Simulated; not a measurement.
Records of electronic-structure calculations.

Os (hcp) as a reference phase. The structure is hexagonal, space group P6_3/mmc (No. 194). The conventional cell has a = 2.738 Å, b = 2.738 Å, c = 4.320 Å, α = 90.00°, β = 90.00°, γ = 120.00°. Nearest to Os lie 12 Os at 2.68 to 2.74 Å. The calculation used plane-wave PAW DFT, r2SCAN; relaxation of a reference phase for chemical potentials; PAW set soft_1, with cutoff 500 eV, 16×16×9 k-mesh, smearing width 0.05 eV, PAW set soft 1. The volume per atom, start and end is 13.99 and 14.02 Å³. The cell vectors at the end, lengths are 2.738, 2.738, 4.320 Å. It took 1 run, 21 s in all on 2 threads of Arm Neoverse V2, shared host (the runs of this entry). The energy per atom is on the program's own zero and has a meaning only in differences between runs alike.

```xyz
2
Lattice="2.7376 0.0000 0.0000 -1.3688 2.3708 0.0000 0.0000 0.0000 4.3199" Properties=species:S:1:pos:R:3 pbc="T T T"
Os    0.0000    1.5806    1.0800
Os    1.3688    0.7903    3.2399
```

[Logs are printed without paths, hosts, clocks, repeated set-up lines and the standing remarks that a program may print on its own settings, such as how far it seeks lower states.]

[Hosts, paths, dates, database ids (printed as entryN), source tags and the programs' standing remarks are cut or masked in the printed files.]
